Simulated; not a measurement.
**Be3N2 (P6_3/mmc):V_N (site 2), thermodynamic levels from a 120-atom cell**

Aim: at which Fermi levels does V_N (site 2) in Be3N2 (P6_3/mmc) change its charge? The model is a cell of 120 host atoms with 1 N taken out.

Calculated with an electronic-structure code; place-levels on PBEsol runs: charge-transition levels and formation energies with image-charge correction and potential alignment at the atomic sites.

Most raw output is cut from this account.

## Step 1: The structure

The cell holds 119 atoms: 72 Be and 47 N. Its edges and angles: a = 9.829 Å, b = 9.829 Å, c = 9.710 Å, α = 90.0°, β = 90.0°, γ = 120.0°. It derives from Be3N2 (space group P6_3/mmc). Nearest the centre at fractional (0.500, 0.667, 0.750): Be106 at 1.64 Å, Be48 at 1.64 Å, Be107 at 1.64 Å, Be97 at 1.67 Å, Be94 at 1.67 Å, N118 at 2.84 Å, N30 at 2.84 Å, N119 at 2.84 Å.

Screening for the image-charge correction: ε∞ = (4.54, 4.54, 5.47), ε0 = (11.71, 11.71, 32.82), from a response run on this crystal (DFPT, PBEsol) at that run's own cell.

The cell's shortest repeat is 9.7 Å.

## Step 2: The runs of each charge state

Levels follow from differences of total energies between charge states, each relaxed by itself.

Random displacements of about 0.05 Å break the site symmetry at the start, so that the relaxation can reach a distorted minimum if there is one. Forces are taken at one point at (¼, ¼, ¼). The cell holds 1 electron fewer than the neutral one, with a uniform background that keeps it neutral on the whole.

The sampling was tested on the host first: at the k-points planned (1x1x1 shifted 0.25 0.25 0.25) its energy lies -0.001 eV an atom from the dense-mesh value, under the bound of 0.02 eV set for this test; that bounds the host's error, not the defect's.

One of the inputs; charge, spin and start change from state to state.

File qp1.relax/input.yaml:

```yaml
crystal:
  lattice:
    - [4.25594168, 2.45716908, 0.0]
    - [-4.25594168, 2.45716908, 0.0]
    - [0.0, 0.0, 9.71005664]
  atoms:
    - { symbol: Be, position: [0.0, 0.66666667, 0.07824696] }
    - { symbol: Be, position: [0.33333333, 0.33333333, 0.07824696] }
    - { symbol: Be, position: [0.66666667, 0.0, 0.07824696] }
    - { symbol: Be, position: [0.0, 0.33333333, 0.57824696] }
    - { symbol: Be, position: [0.33333333, 0.0, 0.57824696] }
    - { symbol: Be, position: [0.66666667, 0.66666667, 0.57824696] }
    - { symbol: Be, position: [0.0, 0.33333333, 0.92175304] }
    - { symbol: Be, position: [0.33333333, 0.0, 0.92175304] }
    - { symbol: Be, position: [0.66666667, 0.66666667, 0.92175304] }
    - { symbol: Be, position: [0.0, 0.66666667, 0.42175304] }
    - { symbol: Be, position: [0.33333333, 0.33333333, 0.42175304] }
    - { symbol: Be, position: [0.66666667, 0.0, 0.42175304] }
    - { symbol: Be, position: [0.0, 0.0, 0.25] }
    - { symbol: Be, position: [0.33333333, 0.66666667, 0.25] }
    - { symbol: Be, position: [0.66666667, 0.33333333, 0.25] }
    - { symbol: Be, position: [0.0, 0.0, 0.75] }
    - { symbol: Be, position: [0.33333333, 0.66666667, 0.75] }
    - { symbol: Be, position: [0.66666667, 0.33333333, 0.75] }
    - { symbol: "N", position: [0.0, 0.0, 0.0] }
    - { symbol: "N", position: [0.33333333, 0.66666667, 0.0] }
    - { symbol: "N", position: [0.66666667, 0.33333333, 0.0] }
    - { symbol: "N", position: [0.0, 0.0, 0.5] }
    - { symbol: "N", position: [0.33333333, 0.66666667, 0.5] }
    - { symbol: "N", position: [0.66666667, 0.33333333, 0.5] }
    - { symbol: "N", position: [0.0, 0.66666667, 0.25] }
    - { symbol: "N", position: [0.33333333, 0.33333333, 0.25] }
    - { symbol: "N", position: [0.66666667, 0.0, 0.25] }
    - { symbol: "N", position: [0.0, 0.33333333, 0.75] }
    - { symbol: "N", position: [0.33333333, 0.0, 0.75] }
    - { symbol: "N", position: [0.66666667, 0.66666667, 0.75] }
  supercell: [2, 2, 1]
  defects: [{ vacancy: 117 }]
total_charge: 1
basis:
  ecutwfc: 420
  xc_grid: 2
hamiltonian:
  xc: pbesol
kpoints:
  mp_grid: { grid: [1, 1, 1], shift: [0.25, 0.25, 0.25] }
scf:
  occupations: { method: fixed }
  max_iter: 100
output:
  forces: true
  charged_corrections:
    epsilon: [4.54, 4.54, 5.47]
    static_epsilon: [11.71, 11.71, 32.82]
relax:
  f_tol: 0.02
  max_steps: 80
  random_displacement: { amplitude: 0.05, seed: 573 }
checkpoint:
  write: "../qp1.relax.run"
  compress: false
  write_wavefunctions: true
  write_every: 100000
```

Started as:

```bash
> dft run input.yaml --threads 4 --pin off --max-ram 7536MiB --backend cpu --events-out ev --progress --plain --runs-dir out
```

The relaxed structure is kept and the sampling changed to a 2×2×2 shifted mesh.

The run of this state that the levels use, under PBEsol:

File qp1.point/input.yaml:

```yaml
crystal:
  checkpoint: "../qp1.relax.run"
  host: checkpoint
total_charge: 1
basis:
  ecutwfc: 420
  xc_grid: 2
hamiltonian:
  xc: pbesol
kpoints:
  mp_grid: { grid: [2, 2, 2], shift: [0.5, 0.5, 0.5] }
scf:
  occupations: { method: fermi_dirac, width: 0.01 }
  max_iter: 100
output:
  forces: true
  eigenvalues: true
  charged_corrections:
    epsilon: [4.54, 4.54, 5.47]
    static_epsilon: [11.71, 11.71, 32.82]
    defect_position: [0.5, 0.666667, 0.75]
  eigenstates: { localisation: true }
  populations: true
  band_densities: [{ bands: [v1, v1] }, { bands: [c1, c1] }]
  write_density: true
  write_potential: true
  volumetric_format: npy
checkpoint:
  read: "../qp1.relax.run"
  write: "../qp1.point.run"
  compress: false
  write_wavefunctions: false
  write_every: 100000
```

Relaxations under PBEsol at one point at (¼, ¼, ¼); times on 4 threads of Arm Neoverse V2, shared host:

| charge | moment (μB) | occupations | outcome | steps | largest displacement against the far atoms (Å) | time |
| --- | --- | --- | --- | --- | --- | --- |
| 0 | 1 | fixed | converged | 6 | 0.20 | 2.6 min |
| +1 | 0 | fixed | converged | 10 | 0.23 | 1.9 min |
| +2 | 1 | fixed | converged | 8 | 0.40 | 3.9 min |
| +3 | 0 | fixed | converged | 12 | 0.55 | 2.8 min |

Single points under PBEsol at a 2×2×2 shifted mesh; times on 4 threads of Arm Neoverse V2, shared host:

| charge | moment (μB) | occupations | outcome | time |
| --- | --- | --- | --- | --- |
| 0 | 1 | fermi-dirac | converged | 4.8 min |
| +1 | 0 | fermi-dirac | converged | 2 min |
| +2 | 1 | fermi-dirac | converged | 3.9 min |
| +3 | 0 | fermi-dirac | converged | 1.9 min |

Distances (Å) from the ideal centre to the nearest atoms after relaxation with PBEsol:

| charge | moment (μB) | 1. | 2. | 3. | 4. | 5. | 6. |
| --- | --- | --- | --- | --- | --- | --- | --- |
| 0 | 1 | Be 1.44 | Be 1.44 | Be 1.45 | Be 1.82 | Be 1.83 | N 2.77 |
| +1 | 0 | Be 1.62 | Be 1.63 | Be 1.63 | Be 1.79 | Be 1.79 | N 2.80 |
| +2 | 1 | Be 1.81 | Be 1.81 | Be 1.82 | Be 1.87 | Be 1.91 | N 2.76 |
| +3 | 0 | Be 1.99 | Be 2.00 | Be 2.00 | Be 2.01 | Be 2.05 | N 2.75 |

## Step 3: Levels against the band edges, PBEsol

A charged cell interacts with its images and the background, and its potential has another zero than the host's. place-levels removes the first by a point-charge model, screened by the static dielectric constant since the ions have relaxed around the charge, and the second by comparing potentials at atoms far from the defect.

The host is a run of the defect-free crystal in the same cutoffs, grids and k-points, so that basis and sampling errors cancel in part in the differences. Its band edges come from a run of the primitive cell that searches the zone for them. The host is run in a cell of 30 atoms on a matching mesh. Chemical potentials are energies per atom of N (N2 molecule), run with the same functional and cutoff.

File levels.point.yaml:

```yaml
host:
  run: host.point.run
  levels_from: { run: edges.point.run }
states: [q0_M1.point.run, qp1.point.run, qp2_M1.point.run, qp3.point.run]
geometry_from:
  q0_M1.point.run: q0_M1.relax.run
  qp1.point.run: qp1.relax.run
  qp2_M1.point.run: qp2_M1.relax.run
  qp3.point.run: qp3.relax.run
  host.point.run: host.relax.run
chemical_potentials:
  "N":
    energy: -378.471758
    dataset: "<sha256 of the dataset>"
epsilon: [4.54, 4.54, 5.47]
static_epsilon: [11.71, 11.71, 32.82]
vertical:
  - { from: qp1.point.run, to: qp1.point_neutral.run }
  - { from: qp2_M1.point.run, to: qp2_M1.point_neutral.run }
  - { from: qp3.point.run, to: qp3.point_neutral.run }
```

Started as:

```bash
> dft place-levels levels.point.yaml -- --threads 4 --pin off --max-ram 7536MiB
```

Wall time 0.6 s (4 threads of Arm Neoverse V2, shared host).

Under PBEsol the gap is 3.25 eV, (+3/+2) 0.06, (+2/+1) 0.22, (+1/0) 2.84 eV.

Levels between the charges placed, in eV above the valence top:

|  | gap (eV) | (+3/+2) | (+2/+1) | (+1/0) |
| --- | --- | --- | --- | --- |
| PBEsol | 3.25 | 0.06 | 0.22 | 2.84 |

Corrections by state:

| charge | moment (μB) | image terms and alignment (eV) | band filling (eV) | ε used | over the lowest of its charge, as the program ranks them, band filling apart (eV) |
| --- | --- | --- | --- | --- | --- |
| +3 | 0.0 | 1.051 | - | principal values (11.71, 11.71, 32.82) | 0.000 |
| +2 | 1.0 | 0.282 | - | principal values (11.71, 11.71, 32.82) | 0.000 |
| +1 | 0.0 | 0.027 | - | principal values (11.71, 11.71, 32.82) | 0.000 |
| 0 | 1.0 | 0.000 | - | - | 0.000 |

The charged structures listed were also run neutral, and place-levels reads from each pair, by the potential or the spins, how wide the charge is by which they differ; that can be the carrier of either run.

| charge | rms radius (Å) | spread where it is widest against the cell (Å) | wide from (Å) | reading |
| --- | --- | --- | --- | --- |
| +3 | 2.8 | 1.58 | 1.47 | wide |
| +2 | 3.3 | 1.84 | 1.47 | wide |
| +1 | 3.3 | 2.35 | 1.68 | wide |

The neutral runs of these pairs need not share the spin of the lowest neutral state, and very wide values only mean spread over the cell.

From the program's caveats on the states, each cut to its opening words:

- charge +3: it parts from the run at its places by a charge that spreads by about 1.6 Å along one vector (1.5 Å or more is wide), by its potential at epsilon [4.54, 4.54, [...]
- charge +3: its alignment with the host at atomic sites is doubtful: the mean over the far sites moves by -0.0643 eV from their farther parts to their nearer, more than [...]
- charge +3: the far atoms show a dipole or second moment of the defect's charge, for which the correction takes or leaves out 0.275 eV: further moments aren't read, and [...]
- charge +3: its displacements don't fall off away from the defect: farther atoms stand 0.068 Å off the host's places
- charge +2 (1 μB): it parts from the run at its places by a charge that spreads by about 1.8 Å along one vector (1.5 Å or more is wide), by its potential at epsilon [4.54, 4.54, [...]
- charge +2 (1 μB): its displacements don't fall off away from the defect: farther atoms stand 0.055 Å off the host's places
- charge +1: it parts from the run at its places by a charge that spreads by about 2.3 Å along one vector (1.7 Å or more is wide), by its potential at epsilon [4.54, 4.54, [...]
- charge +1: its displacements don't fall off away from the defect: farther atoms stand 0.041 Å off the host's places

The host's formation energy from the elements is -1.122 eV per atom; it sets how far the chemical potentials can move.

Limit set by the element alone; other compounds of these elements are not counted. Chemical potentials from the elements' reference states: Be 0.00 eV, N -2.81 eV. Formation energies (Be-rich), with the Fermi level at the valence top and at the conduction bottom (gap 3.25 eV):

| charge | at valence top (eV) | at conduction bottom (eV) | correction included (eV) |
| --- | --- | --- | --- |
| +3 | -0.14 | 9.60 | 1.05 |
| +2 | -0.08 | 6.41 | 0.28 |
| +1 | 0.14 | 3.39 | 0.03 |
| 0 | 2.98 | 2.98 | 0.00 |

(Fermi level (eV), lowest formation energy (eV)): (0.00, -0.14), (0.29, 0.43), (0.59, 0.73), (0.88, 1.02), (1.18, 1.32), (1.47, 1.61), (1.77, 1.91), (2.07, 2.21), (2.36, 2.50), (2.66, 2.80), (2.95, 2.98), (3.25, 2.98)

Limit set by the element alone; other compounds of these elements are not counted. Chemical potentials from the elements' reference states: N 0.00 eV, Be -1.87 eV. Formation energies (N-rich), with the Fermi level at the valence top and at the conduction bottom (gap 3.25 eV):

| charge | at valence top (eV) | at conduction bottom (eV) | correction included (eV) |
| --- | --- | --- | --- |
| +3 | 2.67 | 12.41 | 1.05 |
| +2 | 2.72 | 9.22 | 0.28 |
| +1 | 2.94 | 6.19 | 0.03 |
| 0 | 5.78 | 5.78 | 0.00 |

Fermi level (eV), lowest formation energy (eV) and a bar from the least value:
```
     0.00       2.67 
     0.29       3.24 ######
     0.59       3.53 ########
     0.88       3.83 ###########
     1.18       4.12 ##############
     1.47       4.42 #################
     1.77       4.72 ####################
     2.07       5.01 #######################
     2.36       5.31 #########################
     2.66       5.60 ############################
     2.95       5.78 ##############################
     3.25       5.78 ##############################
```

## Step 4: Effect of the sampling

The relaxations' own energies give the levels at their sampling, for comparison.

File levels.relax_mesh.yaml:

```yaml
host:
  run: host.relax.run
  levels_from: { run: edges.relax.run }
states: [q0_M1.relax.run, qp1.relax.run, qp2_M1.relax.run, qp3.relax.run]
chemical_potentials:
  "N":
    energy: -378.471758
    dataset: "<sha256 of the dataset>"
```

Started as:

```bash
> dft place-levels levels.relax_mesh.yaml -- --threads 4 --pin off --max-ram 7536MiB
```

Elapsed: 0.2 s, on 4 threads.

Levels between neighbouring charges, in eV above the valence top:

|  | gap (eV) | (+3/+2) | (+2/+1) | (+1/0) |
| --- | --- | --- | --- | --- |
| one point at (¼, ¼, ¼) | 3.25 | 0.06 | 0.23 | 2.84 |
| a 2×2×2 shifted mesh | 3.25 | 0.06 | 0.22 | 2.84 |

Going from one point at (¼, ¼, ¼) to a 2×2×2 shifted mesh moves the levels that carry no band-filling term by up to 0.01 eV and formation energies against the elements by up to 0.01 eV.

## Step 5: Placing the levels, r2SCAN

r2SCAN on the same structure is run to see how far the result rests on the functional, though not on the errors that semilocal functionals share; the sampling changes too, to one point at (¼, ¼, ¼), so differences hold both changes.

qp1.r2scan/input.yaml, as its differences from qp1.point/input.yaml of step 2:

```diff
@@ -5,8 +5,8 @@
 basis:
-  ecutwfc: 420
+  ecutwfc: 500
   xc_grid: 2
 hamiltonian:
-  xc: pbesol
+  xc: r2scan
 kpoints:
-  mp_grid: { grid: [2, 2, 2], shift: [0.5, 0.5, 0.5] }
+  mp_grid: { grid: [1, 1, 1], shift: [0.25, 0.25, 0.25] }
 scf:
@@ -27,5 +27,5 @@
   volumetric_format: npy
+  elf: true
 checkpoint:
-  read: "../qp1.relax.run"
-  write: "../qp1.point.run"
+  write: "../qp1.r2scan.run"
   compress: false
```

Run time: 45 s. Hardware: 4 threads; peak memory 2 GiB; 2.9 min of CPU time.

File levels.r2scan.yaml:

```yaml
host:
  run: host.r2scan.run
  levels_from: { run: edges.r2scan.run }
states: [q0_M1.r2scan.run, qp1.r2scan.run, qp2_M1.r2scan.run, qp3.r2scan.run]
geometry_from:
  q0_M1.r2scan.run: q0_M1.relax.run
  qp1.r2scan.run: qp1.relax.run
  qp2_M1.r2scan.run: qp2_M1.relax.run
  qp3.r2scan.run: qp3.relax.run
  host.r2scan.run: host.relax.run
chemical_potentials:
  "N":
    energy: -384.812052
    dataset: "<sha256 of the dataset>"
```

Started as:

```bash
> dft place-levels levels.r2scan.yaml -- --threads 4 --pin off --max-ram 7536MiB
```

Run time: 0.36 s. Hardware: 4 threads.

Under r2SCAN the gap is 4.03 eV, (+3/+2) 0.23, (+2/+1) 0.60, (+1/0) 3.17 eV.

## Step 6: What a wrong or other choice does

The levels are placed again with one choice changed, to see how much they rest on it.

levels.try0.yaml is levels.point.yaml with these lines changed:

```diff
-epsilon: [4.54, 4.54, 5.47]
-static_epsilon: [11.71, 11.71, 32.82]
+epsilon: 500.0
+static_epsilon: 500.0
```

Started as:

```bash
> dft place-levels levels.try0.yaml -- --threads 4 --pin off --max-ram 7536MiB
```

Elapsed: 0.59 s, on 4 threads of Arm Neoverse V2, shared host.

The change: a very large dielectric constant, which removes the point-charge term and changes the alignment.

Levels in eV above the valence top; the changed ones are not the defect's:

|  | gap (eV) | (+3/+2) | (+2/+1) | (+1/0) |
| --- | --- | --- | --- | --- |
| changed | 3.25 | 0.70 | 0.44 | 2.91 |
| as set up | 3.25 | 0.06 | 0.22 | 2.84 |

The largest shift is 0.64 eV.

## Step 7: Another choice

A choice is tested by changing it alone.

levels.try1.yaml is levels.point.yaml with these lines changed:

```diff
-epsilon: [4.54, 4.54, 5.47]
-static_epsilon: [11.71, 11.71, 32.82]
+epsilon: 6.43
+static_epsilon: 21.96
```

Started as:

```bash
> dft place-levels levels.try1.yaml -- --threads 4 --pin off --max-ram 7536MiB
```

Run time: 0.61 s. Hardware: 4 threads of Arm Neoverse V2, shared host.

The change: single dielectric constants in place of the tensors, a third over their means.

Levels in eV above the valence top; the changed ones are not the defect's:

|  | gap (eV) | (+3/+2) | (+2/+1) | (+1/0) |
| --- | --- | --- | --- | --- |
| changed | 3.25 | 0.38 | 0.25 | 2.85 |
| as set up | 3.25 | 0.06 | 0.22 | 2.84 |

The largest shift is 0.33 eV.

## Step 8: The ladder

Levels between neighbouring charges, in eV above each run's own valence top:

|  | gap (eV) | (+3/+2) | (+2/+1) | (+1/0) | CPU time a state at this stage (restarts are quicker than cold starts) |
| --- | --- | --- | --- | --- | --- |
| PBEsol, 2×2×2 shifted mesh | 3.25 | 0.06 | 0.22 | 2.84 | 12 min |
| r2SCAN on PBEsol structures, (¼, ¼, ¼) | 4.03 | 0.23 | 0.60 | 3.17 | 5.4 min |

## Step 9: Results

| Quantity | Value |
| --- | --- |
| gap of the host | 3.25 eV (PBEsol) |
| level (plus 3/plus 2) | 0.06 eV above the valence top |
| level (plus 2/plus 1) | 0.22 eV above the valence top |
| level (plus 1/0) | 2.84 eV above the valence top |
| lowest of the charges placed, just above the valence top (0.02 eV) | +3 |
| lowest of the charges placed, just below the conduction bottom (0.02 eV) | 0 |
| lowest formation energy at mid-gap of the charges run, Be-rich | 1.76 eV |
| lowest formation energy at mid-gap of the charges run, N-rich | 4.57 eV |

In words: Of the charges placed (0, +1, +2 and +3), the lowest changes at 0.06 eV (+3/+2), 0.22 eV (+2/+1) and 2.84 eV (+1/0) above the valence top, in a gap of 3.25 eV. (+3/+2) and (+2/+1) lie nearer to a band edge than the share of the finite-size correction in them (0.77 and 0.26 eV), and that correction holds for a localised charge alone. (+3/+2) lies 0.06 eV from a band edge, less than the doubt on such levels. Charges above +3 and below 0 were not placed, so these runs say nothing of levels that involve them. States placed: +3 at 0 μB; +2 at 1 μB; +1 at 0 μB; 0 at 1 μB. Other spin states or structures, where not listed, weren't placed. Going from one point at (¼, ¼, ¼) to a 2×2×2 shifted mesh moves the levels that carry no band-filling term by up to 0.01 eV and formation energies against the elements by up to 0.01 eV. The program doubts the alignment of potentials for at least one state, a sign that the cell is small. Keep in mind: PBEsol makes the gap too small and tends to spread out bound carriers; where a gas molecule sets a chemical potential or the host's formation energy, its binding is uncorrected.

[Logs are printed without paths, hosts, clocks, repeated set-up lines and the standing remarks that a program may print on its own settings, such as how far it seeks lower states.]

[Hosts, paths, dates, database ids (printed as entryN), source tags and the programs' standing remarks are cut or masked in the printed files.]

[Where a table of states has a column of steps, it counts the stored structures, which are thinned; the runs took as many ionic steps or more.]

[A defect's name tells the site on which it was built; relaxed atoms can leave that site.]

[For some hosts the program warned that the k-mesh of the response run may be too coarse for force constants and the static dielectric constant; such warnings are not shown here.]
